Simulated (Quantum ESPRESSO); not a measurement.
# NbC (Niobocarbide): functionals and potentials for phonons, part 3 of 3

Wanted: the same phonon run on NbC (Niobocarbide) at several levels.

Quantum ESPRESSO 7.5; DFT LDA, scalar-relativistic, plane waves, PseudoDojo norm-conserving pseudopotentials.

So far, highest optical zone-centre mode (no LO-TO term) (cm⁻¹): step 6 (modes with the sum rule) 552; step 10 (PBE PseudoDojo norm-conserving, cell volume +3.9 %) 518.

## (12) Relaxing the cell and atoms, PBEsol, PseudoDojo NC

The potential files change with the level, under the same file names as before.

This step: DFT PBEsol, scalar-relativistic, plane waves, PseudoDojo norm-conserving pseudopotentials (Quantum ESPRESSO 7.5).

relax.in reads:

```
 &control
    calculation='vc-relax',
    prefix='x',
    outdir='./tmp',
    pseudo_dir='./pseudo',
    tprnfor=.true.,
    tstress=.true.,
    forc_conv_thr=2.0d-05,
    etot_conv_thr=1.0d-07,
    nstep=40,
 /
 &system
    ibrav=0,
    nat=2,
    ntyp=2,
    ecutwfc=98,
    occupations='smearing',
    smearing='mv',
    degauss=0.02,
 /
 &electrons
    conv_thr=1.0d-11,
    mixing_beta=0.7,
    electron_maxstep=100,
 /
 &ions
 /
 &cell
    press_conv_thr=0.2,
 /
ATOMIC_SPECIES
 Nb     92.9064  Nb.upf
 C      12.0110  C.upf
CELL_PARAMETERS angstrom
     0.000000000    2.214625765    2.214625765
     2.214625765    0.000000000    2.214625765
     2.214625765    2.214625765    0.000000000
ATOMIC_POSITIONS crystal
 Nb     0.000000000   0.000000000   0.000000000
 C      0.500000000   0.500000000   0.500000000
K_POINTS automatic
 14 14 14 0 0 0
```

Run with:

```console
OMP_NUM_THREADS=1 mpirun -n 4 pw.x -nk 4 -in relax.in > relax.out
```

The program printed:

```text
[banners, grids, parts of the stress and lines that vanish by symmetry left out]
[banner, memory and clock lines left out]
Program PWSCF v.7.5

[...]
kinetic-energy cutoff     =      98.0000  Ry
     charge density cutoff     =     392.0000  Ry
     scf convergence threshold =      1.0E-11
[...]
energy convergence thresh.=      1.0E-07
     force convergence thresh. =      2.0E-05
     press convergence thresh. =      2.0E-01
     Exchange-correlation= PBESOL
                           (   1   4  10   8   0   0   0)
[...]
48 Sym. Ops., with inversion, found
[...]
number of k points=   104  Marzari-Vanderbilt smearing, width (Ry)=  0.0200
[...]
End of self-consistent calculation
[...]
the Fermi energy is    19.4706 ev
!    total energy              =    -136.60554538 Ry
[...]
kinetic-energy cutoff     =      98.0000  Ry
     charge density cutoff     =     392.0000  Ry
     scf convergence threshold =      1.0E-13
[...]
press convergence thresh. =      2.0E-01
     Exchange-correlation= PBESOL
                           (   1   4  10   8   0   0   0)
[...]
48 Sym. Ops., with inversion, found
[...]
number of k points=   104  Marzari-Vanderbilt smearing, width (Ry)=  0.0200
[...]
End of self-consistent calculation
[...]
the Fermi energy is    19.1402 ev
!    total energy              =    -136.60593142 Ry
[...]
convergence has been achieved in  25 iterations
[...]
atom    1 type  1   force =    -0.00000000   -0.00000000   -0.00000000
     atom    2 type  2   force =     0.00000000    0.00000000    0.00000000
     Total force =     0.000000     Total SCF correction =     0.000000
[...]
total   stress  (Ry/bohr**3)                   (kbar)     P=       -0.02
[...]
XML data file, charge density, pseudopotentials, collected wavefunctions
```

Wall time 2.1 min (4 MPI ranks of Intel Xeon at 2.70GHz, shared host).

Relaxation path:

| step | energy less that of the first step (eV) | largest force (eV/Å) | pressure (GPa) | volume (Å³) |
| --- | --- | --- | --- | --- |
| 1 | 0.0000 | 0.0000 | 5.06 | 21.72 |
| 2 | -0.0029 | 0.0000 | -3.24 | 22.29 |
| 3 | -0.0052 | 0.0000 | -0.08 | 22.06 |
| 4 | -0.0052 | 0.0000 | 0.00 | 22.06 |
| 5 | -0.0052 | 0.0000 | 0.00 | 22.06 |
| 6 | -0.0053 | 0.0000 | 0.00 | 22.06 |

| conventional cell, symmetrised | before | after | change |
| --- | --- | --- | --- |
| a (Å) | 4.429 | 4.452 | +0.5 % |
| b (Å) | 4.429 | 4.452 | +0.5 % |
| c (Å) | 4.429 | 4.452 | +0.5 % |
| volume (Å³/atom) | 10.86 | 11.03 | +1.5 % |

Final coordinates:

```xyz
2
Lattice="0.0000 2.2260 2.2260 2.2260 0.0000 2.2260 2.2260 2.2260 0.0000" Properties=species:S:1:pos:R:3 pbc="T T T"
Nb    0.0000    0.0000    0.0000
C     2.2260    2.2260    2.2260
```

Read from the output:

```yaml
volume_per_atom: 11.03 Å³
pressure: -0.002 GPa
```

The volume changes by +1.5 % from the cell with which this run began.

## (13) Self-consistent run for the response, PBEsol, PseudoDojo NC

scf.in reads:

```
 &control
    calculation='scf',
    prefix='x',
    outdir='./tmp',
    pseudo_dir='./pseudo',
    tprnfor=.true.,
    tstress=.true.,
 /
 &system
    ibrav=0,
    nat=2,
    ntyp=2,
    ecutwfc=82.0,
    occupations='smearing',
    smearing='mv',
    degauss=0.02,
 /
 &electrons
    conv_thr=1.0d-12,
    mixing_beta=0.7,
    electron_maxstep=100,
 /
ATOMIC_SPECIES
 Nb     92.9064  Nb.upf
 C      12.0110  C.upf
CELL_PARAMETERS angstrom
     0.000000000    2.225965460    2.225965460
     2.225965460    0.000000000    2.225965460
     2.225965460    2.225965460    0.000000000
ATOMIC_POSITIONS crystal
 Nb     0.000000000   0.000000000   0.000000000
 C      0.500000000   0.500000000   0.500000000
K_POINTS automatic
 14 14 14 0 0 0
```

Run with:

```console
OMP_NUM_THREADS=1 mpirun -n 4 pw.x -nk 4 -in scf.in > scf.out
```

The program printed:

```text
[banners, grids, parts of the stress and lines that vanish by symmetry left out]
[banner, memory and clock lines left out]
Program PWSCF v.7.5

[...]
kinetic-energy cutoff     =      82.0000  Ry
     charge density cutoff     =     328.0000  Ry
     scf convergence threshold =      1.0E-12
[...]
Exchange-correlation= PBESOL
                           (   1   4  10   8   0   0   0)
[...]
48 Sym. Ops., with inversion, found
[...]
number of k points=   104  Marzari-Vanderbilt smearing, width (Ry)=  0.0200
[...]
End of self-consistent calculation
[...]
the Fermi energy is    19.1402 ev
!    total energy              =    -136.60586395 Ry
[...]
convergence has been achieved in  21 iterations
[...]
atom    1 type  1   force =     0.00000000    0.00000000   -0.00000000
     atom    2 type  2   force =    -0.00000000   -0.00000000    0.00000000
     Total force =     0.000000     Total SCF correction =     0.000000
[...]
total   stress  (Ry/bohr**3)                   (kbar)     P=       -0.90
[...]
XML data file, charge density, pseudopotentials, collected wavefunctions
```

It took 33 s on 4 MPI ranks.

Numbers from this step:

- pressure: -0.09000 GPa

## (14) Zone-centre response, PBEsol, PseudoDojo NC

It starts from a fresh copy of the ground state of step 13.

ph.in reads:

```
phonons
 &inputph
    prefix='x',
    outdir='./tmp',
    fildyn='g.dyn',
    tr2_ph=1.0d-18,
    alpha_mix(1)=0.4,
    nmix_ph=8,
 /
0.000000000000 0.000000000000 0.000000000000
```

Run with:

```console
OMP_NUM_THREADS=1 mpirun -n 4 ph.x -nk 4 -in ph.in > ph.out
```

The program printed:

```text
[banners, grids, parts of the stress and lines that vanish by symmetry left out]
[banner, memory and clock lines left out]
Program PHONON v.7.5

[...]
Exchange-correlation= PBESOL
                           (   1   4  10   8   0   0   0)
[...]
kinetic-energy cut-off    =      82.0000  Ry
     charge density cut-off    =     328.0000  Ry
     convergence threshold     =      1.0E-18
[...]
Exchange-correlation= PBESOL
                           (   1   4  10   8   0   0   0)
[...]
q = (   0.0000000   0.0000000   0.0000000 )
     49 Sym.Ops. (with q -> -q+G )
     G cutoff =  294.0212  (  15065 G-vectors)     FFT grid: ( 36, 36, 36)
     number of k points=   104  Marzari-Vanderbilt smearing, width (Ry)=  0.0200
[...]
Mode symmetry, O_h (m-3m)  point group:
[...]
Representation #   1 modes #   1   2   3
[...]
End of self-consistent calculation
     Convergence has been achieved
     Representation #   2 modes #   4   5   6
[...]
End of self-consistent calculation
     Convergence has been achieved
[...]
q = (    0.000000000   0.000000000   0.000000000 )
[...]
freq (    1) =      -0.209066 [THz] =      -6.973703 [cm-1]
     freq (    2) =      -0.209066 [THz] =      -6.973703 [cm-1]
     freq (    3) =      -0.209066 [THz] =      -6.973703 [cm-1]
     freq (    4) =      16.251695 [THz] =     542.098193 [cm-1]
     freq (    5) =      16.251695 [THz] =     542.098193 [cm-1]
     freq (    6) =      16.251695 [THz] =     542.098193 [cm-1]
[...]
Mode symmetry, O_h (m-3m)  point group:
     freq (   1-   3) =         -7.0  [cm-1]   --> T_1u G_15  G_4- I
     freq (   4-   6) =        542.1  [cm-1]   --> T_1u G_15  G_4- I
```

Elapsed: 2.3 min, on 4 MPI ranks.

Read from the output:

| Quantity | Value |
| --- | --- |
| largest acoustic frequency at the zone centre before the sum rule | -6.97 cm⁻¹ |
| highest optical zone-centre mode (no LO-TO term) | 542.1 cm⁻¹ |
| lowest optical zone-centre mode | 542.1 cm⁻¹ |

The acoustic modes at Γ come out as far as 7.0 cm⁻¹ from zero, where they should vanish, a small numerical error.

## (15) Modes with the sum rule, PBEsol, PseudoDojo NC

dynmat.in reads:

```
 &input
    fildyn='g.dyn',
    asr='simple',
    fileig='dynmat.eig',
 /
```

Run with:

```console
dynmat.x -in dynmat.in > dynmat.out
```

The program printed:

```text
[banner, memory and clock lines left out]
Program DYNMAT v.7.5

     Reading Dynamical Matrix from file g.dyn
     ...Force constants read
     ...epsilon and Z* not read (not found on file)
     A direction for q was not specified:TO-LO splitting will be absent

     Polarizability (A^3 units)
     multiply by 1.000000 for Clausius-Mossotti correction
         0.000000    0.000000    0.000000
         0.000000    0.000000    0.000000
         0.000000    0.000000    0.000000

     IR activities are in (D/A)^2/amu units

# mode   [cm-1]    [THz]      IR
    1      0.00    0.0000    0.0000
    2      0.00    0.0000    0.0000
    3      0.00    0.0000    0.0000
    4    542.20   16.2549    0.0000
    5    542.20   16.2549    0.0000
    6    542.20   16.2549    0.0000
```

It took 0.7 s on 1 thread.

Numbers from this step:

| Item | Value |
| --- | --- |
| highest optical zone-centre mode (no LO-TO term) | 542.2 cm⁻¹ |
| lowest optical zone-centre mode | 542.2 cm⁻¹ |

Unit eigenvectors of the mass-weighted matrix after the sum rule; no LO-TO term. The modes at Γ (shares of kinetic energy by element, %):

| mode | frequency (cm⁻¹) | symmetry | Nb % | C % |
| --- | --- | --- | --- | --- |
| 1 | 0.0 | acoustic | 89 | 11 |
| 2 | 0.0 | acoustic | 89 | 11 |
| 3 | 0.0 | acoustic | 89 | 11 |
| 4 | 542.2 | T1u | 11 | 89 |
| 5 | 542.2 | T1u | 11 | 89 |
| 6 | 542.2 | T1u | 11 | 89 |

With PBEsol and PseudoDojo NC the highest optical mode lies at 542 cm⁻¹, -1.8 % from the first level, in a cell 1.5 % larger.

## (16) Check by a frozen phonon, PBEsol, PseudoDojo NC

The atoms are moved along one mode, by 0.015 Å at most in any Cartesian component, and the restoring forces give its frequency without the response code: a check of the response kernel of this functional.

frozen.in reads:

```
 &control
    calculation='scf',
    prefix='x',
    outdir='./tmp',
    pseudo_dir='./pseudo',
    tprnfor=.true.,
 /
 &system
    ibrav=0,
    nat=2,
    ntyp=2,
    ecutwfc=82.0,
    occupations='smearing',
    smearing='mv',
    degauss=0.02,
 /
 &electrons
    conv_thr=1.0d-11,
    mixing_beta=0.7,
    electron_maxstep=100,
 /
ATOMIC_SPECIES
 Nb     92.9064  Nb.upf
 C      12.0110  C.upf
CELL_PARAMETERS angstrom
     0.000000000    2.225965460    2.225965460
     2.225965460    0.000000000    2.225965460
     2.225965460    2.225965460    0.000000000
ATOMIC_POSITIONS crystal
 Nb     0.000435663  -0.000435663  -0.000435663
 C      0.496630675   0.503369325   0.503369325
K_POINTS automatic
 14 14 14 0 0 0
```

Run with:

```console
OMP_NUM_THREADS=1 mpirun -n 4 pw.x -nk 4 -in frozen.in > frozen.out
```

The program printed:

```text
[banners, grids, parts of the stress and lines that vanish by symmetry left out]
[banner, memory and clock lines left out]
Program PWSCF v.7.5

[...]
kinetic-energy cutoff     =      82.0000  Ry
     charge density cutoff     =     328.0000  Ry
     scf convergence threshold =      1.0E-11
[...]
Exchange-correlation= PBESOL
                           (   1   4  10   8   0   0   0)
[...]
8 Sym. Ops. (no inversion) found
[...]
number of k points=   244  Marzari-Vanderbilt smearing, width (Ry)=  0.0200
[...]
End of self-consistent calculation
[...]
the Fermi energy is    19.1395 ev
!    total energy              =    -136.60574269 Ry
[...]
convergence has been achieved in  18 iterations
[...]
atom    1 type  1   force =     0.00757604    0.00000000   -0.00000000
     atom    2 type  2   force =    -0.00757604   -0.00000000    0.00000000
     Total force =     0.010714     Total SCF correction =     0.000000

     XML data file, charge density, pseudopotentials, collected wavefunctions
```

The job ended after 36 s (4 MPI ranks).

Read from the output:

| Item | Value |
| --- | --- |
| frequency from the forces | 542.2 cm⁻¹ |
| frequency from linear response | 542.2 cm⁻¹ |

The forces give 542.2 cm⁻¹ against 542.2 cm⁻¹ from linear response after the sum rule.

## (17) All levels side by side

Simple sum rule. Levels:

| functional | potentials | ecutwfc (Ry) | k mesh | volume (Å³/atom) | pressure (GPa) | gap (eV) | optical mode 1 (cm⁻¹) | optical mode 2 (cm⁻¹) | optical mode 3 (cm⁻¹) | mean ε∞ | CPU time (s) |
| --- | --- | --- | --- | --- | --- | --- | --- | --- | --- | --- | --- |
| LDA | PseudoDojo norm-conserving | 82 | 14x14x14 | 10.86 | -0.09 | 0 | 552.1 | 552.1 | 552.1 | – | 801.8 |
| PBE | PseudoDojo norm-conserving | 82 | 14x14x14 | 11.29 | -0.1 | 0 | 517.7 | 517.7 | 517.7 | – | 949.6 |
| PBEsol | PseudoDojo norm-conserving | 82 | 14x14x14 | 11.03 | -0.09 | 0 | 542.2 | 542.2 | 542.2 | – | 680.9 |

## (18) Results

```json
{
 "space group after relaxation": "Fm-3m",
 "volume per atom": "10.9 Å³",
 "highest optical zone-centre mode (no LO-TO term)": "552.1 cm⁻¹",
 "imaginary optical modes at the zone centre, first level (no q mesh in this session)": "none",
 "highest listed optical mode, LDA with PseudoDojo NC": "552.1 cm⁻¹",
 "highest listed optical mode, PBE with PseudoDojo NC": "517.7 cm⁻¹",
 "highest listed optical mode, PBEsol with PseudoDojo NC": "542.2 cm⁻¹"
}
```

What this shows: Counted from their means, the levels span 3.9 % in volume and 6.4 % in the highest listed mode. Levels with a larger cell give a softer mode. At the LDA level the optical modes of NbC (Niobocarbide) at the zone centre lie at 552 cm⁻¹. These are harmonic frequencies at zero temperature: anharmonic shifts and linewidths and thermal expansion are left out. In a metal the frequencies hang on the k mesh and the smearing, most of all near Kohn anomalies. The runs are without spin polarisation, although the cell has an odd electron count or an open d or f shell, so a magnetic state was not tested.

[Host names and launcher messages were left out of these logs when they were recorded.]

[Logs are printed without paths, hosts, clocks, repeated set-up lines and the standing remarks that a program may print on its own settings, such as how far it seeks lower states.]

[Hosts, paths, dates, database ids (printed as entryN), source tags and the programs' standing remarks are cut or masked in the printed files.]
